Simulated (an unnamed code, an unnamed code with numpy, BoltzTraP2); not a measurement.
# BaTe: band edges, effective masses and transport, part 3 of 4

Aim: where do the bands of BaTe have their extrema, how heavy are electrons and holes, and what Seebeck coefficient follows?

unnamed code; DFT PBE, scalar-relativistic, plane waves, PAW.

So far, gap on the ground-state mesh (eV): step 2 (a first look on a coarse mesh) 1.42; step 3 (relaxing cell and atoms, k-mesh 8×8×8, smearing width 0.02 eV) 1.66; step 7 (k-mesh 8×8×8, smearing width 0.01 eV, other band count) 1.66.

The database entry behind the starting cell differs from later determinations by our own check (about 2.5 % short), so it need not match the best structure at ambient conditions.

**8. Boltzmann transport at constant relaxation time**

Boltzmann transport with one relaxation time: doping only moves the chemical potential, and τ drops out of the Seebeck and Hall coefficients.

This step: DFT PBE, scalar-relativistic, plane waves, PAW (unnamed code with numpy post-processing).

Numbers from this step:

* hole density-of-states mass at 300 K: 1.48 m_e, all valleys
* electron density-of-states mass at 300 K: 0.984 m_e, all valleys; rough where light
* gap used: 1.655 eV

Rigid bands, constant relaxation time; rows that the mesh does not resolve are left out; x, y and z agree. Transport, by row, the first 40 of 48 rows:

```
T (K)  doping (cm^-3, + holes)  mu - E_VBM (eV)  S x (uV/K)  sigma/tau x (1/(Ω m s))  kappa_e/tau x (W/(m K s))  S² sigma/tau x (W/(m K² s))  R_H, B along z (cm³/C)  Lorenz number (1e-8 V²/K²)  conductivity mass (m_e)  minority/majority carriers  mean S with tau ~ 1/DOS (uV/K)
  300                 -1.00e21            1.996       -30.3                  6.19e19                    4.44e14                      5.70e10                 -0.0055                        2.39                    0.455                    1.40e-35                           -16.2
  300                 -3.00e20             1.81       -67.4                  2.00e19                    1.36e14                      9.12e10                 -0.0183                        2.26                    0.422                    5.90e-32                           -44.4
  300                 -1.00e20            1.725      -124.1                  6.86e18                    4.30e13                      1.06e11                 -0.0547                        2.09                    0.411                    4.80e-30                           -90.2
  300                 -3.00e19            1.671        -209                  2.09e18                    1.22e13                      9.14e10                  -0.182                        1.94                    0.404                    1.30e-28                            -167
  300                 -1.00e19            1.635      -297.5                  7.02e17                    3.97e12                      6.21e10                  -0.547                        1.89                    0.402                    1.50e-27                          -251.9
  300                 -3.00e18            1.602        -399                  2.11e17                    1.18e12                      3.36e10                   -1.82                        1.87                    0.401                    1.90e-26                          -351.8
  300                 -1.00e18            1.573        -493                  7.04e16                    3.93e11                      1.71e10                   -5.47                        1.86                      0.4                    1.70e-25                          -445.3
  300                 -1.00e17            1.513      -691.1                  7.04e15                    3.92e10                       3.36e9                   -54.7                        1.86                      0.4                    1.70e-23                          -643.2
  300                  1.00e17           0.1581       758.6                  4.17e15                    2.43e10                       2.40e9                    65.9                        1.94                    0.675                    1.70e-23                           692.1
  300                  1.00e18           0.0984       560.4                  4.17e16                    2.43e11                      1.31e10                    6.58                        1.94                    0.675                    1.70e-25                           494.1
  300                  3.00e18           0.0697       466.2                  1.25e17                    7.29e11                      2.72e10                    2.19                        1.94                    0.676                    1.90e-26                           400.4
  300                  1.00e19           0.0374         364                  4.16e17                    2.43e12                      5.51e10                   0.654                        1.94                    0.677                    1.60e-27                           299.8
  300                  3.00e19           0.0057       273.4                  1.24e18                    7.28e12                      9.29e10                   0.215                        1.95                     0.68                    1.60e-28                           213.3
  300                  1.00e20           -0.036         181                  4.10e18                    2.44e13                      1.34e11                  0.0622                        1.99                    0.688                    9.60e-30                           131.1
  300                  3.00e20          -0.0913       108.2                  1.20e19                    7.59e13                      1.40e11                  0.0194                        2.11                    0.706                    3.70e-31                            68.3
  300                  1.00e21          -0.1941        56.9                  3.55e19                    2.52e14                      1.15e11                 0.00565                        2.37                    0.794                    2.10e-33                            18.4
  600                 -1.00e21            1.989       -60.6                  6.12e19                    8.40e14                      2.25e11                -0.00551                        2.29                     0.46                    3.10e-18                           -34.2
  600                 -3.00e20            1.796      -121.4                  1.97e19                    2.43e14                      2.91e11                 -0.0183                        2.05                    0.428                    4.20e-16                             -86
  600                 -1.00e20            1.696      -198.4                  6.72e18                    7.78e13                      2.65e11                 -0.0548                        1.93                    0.419                    8.80e-15                          -156.2
  600                 -3.00e19            1.617      -294.8                  2.04e18                    2.28e13                      1.77e11                  -0.183                        1.87                    0.415                    1.30e-13                          -248.8
  600                 -1.00e19            1.555      -387.3                  6.80e17                    7.54e12                      1.02e11                  -0.548                        1.85                    0.414                    1.30e-12                          -339.9
  600                 -3.00e18            1.491      -490.2                  2.04e17                    2.25e12                      4.91e10                   -1.83                        1.84                    0.414                    1.50e-11                          -442.4
  600                 -1.00e18            1.434      -584.6                  6.81e16                    7.51e11                      2.33e10                   -5.48                        1.84                    0.414                    1.40e-10                          -536.7
  600                 -1.00e17            1.315        -783                  6.82e15                    7.51e10                       4.18e9                   -54.8                        1.84                    0.413                     1.40e-8                          -734.9
  600                  1.00e17           0.3797       860.2                  3.86e15                    4.56e10                       2.86e9                    60.9                        1.97                     0.73                     1.40e-8                           791.6
  600                  1.00e18           0.2605       661.8                  3.86e16                    4.56e11                      1.69e10                    6.09                        1.97                     0.73                    1.40e-10                           593.3
  600                  3.00e18           0.2035       567.3                  1.16e17                    1.37e12                      3.73e10                    2.03                        1.97                     0.73                    1.50e-11                           498.8
  600                  1.00e19           0.1406         464                  3.86e17                    4.56e12                      8.30e10                   0.608                        1.97                    0.731                    1.40e-12                           395.7
  600                  3.00e19           0.0818       370.6                  1.15e18                    1.37e13                      1.58e11                   0.202                        1.98                    0.733                    1.50e-13                             303
  600                  1.00e20            0.013       271.1                  3.80e18                    4.60e13                      2.80e11                  0.0599                        2.02                    0.741                    1.20e-14                           205.1
  600                  3.00e20          -0.0613       187.6                  1.11e19                    1.40e14                      3.90e11                  0.0195                        2.11                    0.763                    9.20e-16                           122.9
  600                  1.00e21          -0.1727       117.2                  3.35e19                    4.66e14                      4.60e11                 0.00575                        2.32                    0.842                    3.20e-17                            47.2
  900                 -1.00e21            1.977       -89.1                  6.04e19                    1.19e15                      4.79e11                -0.00552                        2.18                    0.467                    2.90e-12                           -54.2
  900                 -3.00e20            1.771      -162.8                  1.93e19                    3.41e14                      5.12e11                 -0.0183                        1.97                    0.438                    1.30e-10                          -120.7
  900                 -1.00e20             1.65      -246.9                  6.56e18                    1.10e14                      4.00e11                  -0.055                        1.87                     0.43                     1.90e-9                          -200.7
  900                 -3.00e19            1.544      -346.6                  1.98e18                    3.27e13                      2.38e11                  -0.183                        1.83                    0.427                     2.50e-8                          -298.4
  900                 -1.00e19            1.454      -440.1                  6.62e17                    1.09e13                      1.28e11                  -0.549                        1.82                    0.426                     2.40e-7                          -391.3
  900                 -3.00e18             1.36      -543.4                  1.99e17                    3.25e12                      5.87e10                   -1.83                        1.82                    0.425                     2.70e-6                          -494.3
  900                 -1.00e18            1.274      -637.9                  6.63e16                    1.09e12                      2.70e10                   -5.49                        1.82                    0.425                     2.50e-5                          -588.8
  900                 -1.00e17            1.096      -833.2                  6.65e15                    1.49e11                       4.62e9                   -54.6                        2.48                    0.425                      0.0025                          -785.9
```

Mean of the diagonal. The Seebeck coefficient by p-type doping:

| p-type doping (cm^-3) | 300 K (μV/K) | 600 K (μV/K) | 900 K (μV/K) |
| --- | --- | --- | --- |
| 1.0e17 | 759 | 860 | 918 |
| 1.0e18 | 560 | 662 | 730 |
| 3.0e18 | 466 | 567 | 636 |
| 1.0e19 | 364 | 464 | 532 |
| 3.0e19 | 273 | 371 | 439 |
| 1.0e20 | 181 | 271 | 338 |
| 3.0e20 | 108 | 188 | 250 |
| 1.0e21 | 56.9 | 117 | 168 |

The density of states has structure finer than the step of the table below, so its rows give means over 0.2 eV, whole bins alone (the curve runs from -1.5 to 3.14 eV). Peaks (eV: height): -0.92: 13.8.

The density of states by energy, zero at the valence-band maximum; means over each step:

```
energy (eV)  density of states (states/eV/cell)
       -1.4                                2.51
       -1.2                                1.56
       -1.0                                6.27
       -0.8                                6.79
       -0.6                                4.14
       -0.4                                2.82
       -0.2                               0.845
        0.0                               0.133
        0.2                                   0
        0.4                                   0
        0.6                                   0
        0.8                                   0
        1.0                                   0
        1.2                                   0
        1.4                                   0
        1.6                              0.0185
        1.8                               0.239
        2.0                               0.416
        2.2                               0.580
        2.4                               0.728
        2.6                               0.925
        2.8                                1.14
        3.0                                1.56
```

Settings: bands on 16×16×16 points, 940 star functions (5 a point), sums on 99×99×99; no shift of the gap.

The thermal density-of-states mass of electrons, 0.98 mₑ, agrees with 0.98 mₑ from the curvature and the valley count.

**9. The same bands in BoltzTraP2**

BoltzTraP2 reads the same dense bands, as an independent check.

This step: DFT PBE, scalar-relativistic, plane waves, PAW; rigid bands, constant relaxation time (BoltzTraP2 26.3.1).

Launch:

```sh
> btp2 -vv -n 2 interpolate -m 8 -e -0.1 -E 0.1 boltztrap.boltztrap
> btp2 -vv -n 2 integrate interpolation.bt2 300:1000:300
```

Numbers of over 12 decimals in the logs are rounded to 6 here.

The program printed:

```text
[... loader messages cut ...]
INFO    │ successfully loaded a VASP calculation
INFO    │ Fermi energy: 0.254940
INFO    │ Number of independent second-order linear response tensors: 1
INFO    │ Nvalence (before BANDANA) = 26.0
INFO    │ BANDANA output
INFO    │ 10 0.147433 0.224528 True
INFO    │ 11 0.187227 0.224528 True
INFO    │ 12 0.187227 0.224528 True
INFO    │ 13 0.285352 0.375733 True
INFO    │ 14 0.335551 0.411705 True
INFO    │ 15 0.335551 0.419021 True
INFO    │ 16 0.335551 0.433664 True
INFO    │ Nvalence (after BANDANA chops off low and high lying bands) = 6.0
INFO    │ there are 145 irreducible k points in the input
INFO    │ 1160 irreducible k points have been requested
INFO    │ 48 unique rotations
INFO    │ 55680 total k points in the sphere
INFO    │ 1387 irreducible k points have been generated
INFO    │ the interpolation took 0.313 s
INFO    │ about to save the results to <dir>
INFO    │ saving the results took 0.0896 s
INFO    │ successfully loaded a BT2 calculation
INFO    │ Fermi energy: 0.254940
INFO    │ sucessfully loaded interpolation.bt2
INFO    │ rebuilding the bands took 0.652 s
INFO    │ computing the DOS took 0.465 s
INFO    │ smoothing the DOS took 0.000571 s
INFO    │ Temperatures: [300. 600. 900.]
INFO    │ Fermi level from DFT: 0.254940
INFO    │ Refined Fermi level: 0.254925
INFO    │ Intrinsic chemical potential for each T: [0.25492519 0.25492519 0.25492519]
INFO    │ Chemical potentials: [0.17381017 0.17428453 0.17475888 0.17523324 0.1757076  0.17618195
INFO    │  ...
INFO    │ computing the FD moments took 0.121 s
INFO    │ trace output file: interpolation.trace
INFO    │ conductivity/seebeck output file: interpolation.condtens
INFO    │ Hall coefficient output file: interpolation.halltens
INFO    │ JSON output file: interpolation.btj
```

The job ended after 4.8 s (2 threads of Arm Neoverse V2, shared host; peak memory 0.49 GiB; 5.7 s of CPU time).

(Part 3 of 4 ends here.)

[Launcher and loader lines and one remark on files are left out of these logs.]

[Logs are printed without paths, hosts, clocks, repeated set-up lines and the standing remarks that a program may print on its own settings, such as how far it seeks lower states.]

[Hosts, paths, dates, database ids (printed as entryN), source tags and the programs' standing remarks are cut or masked in the printed files.]
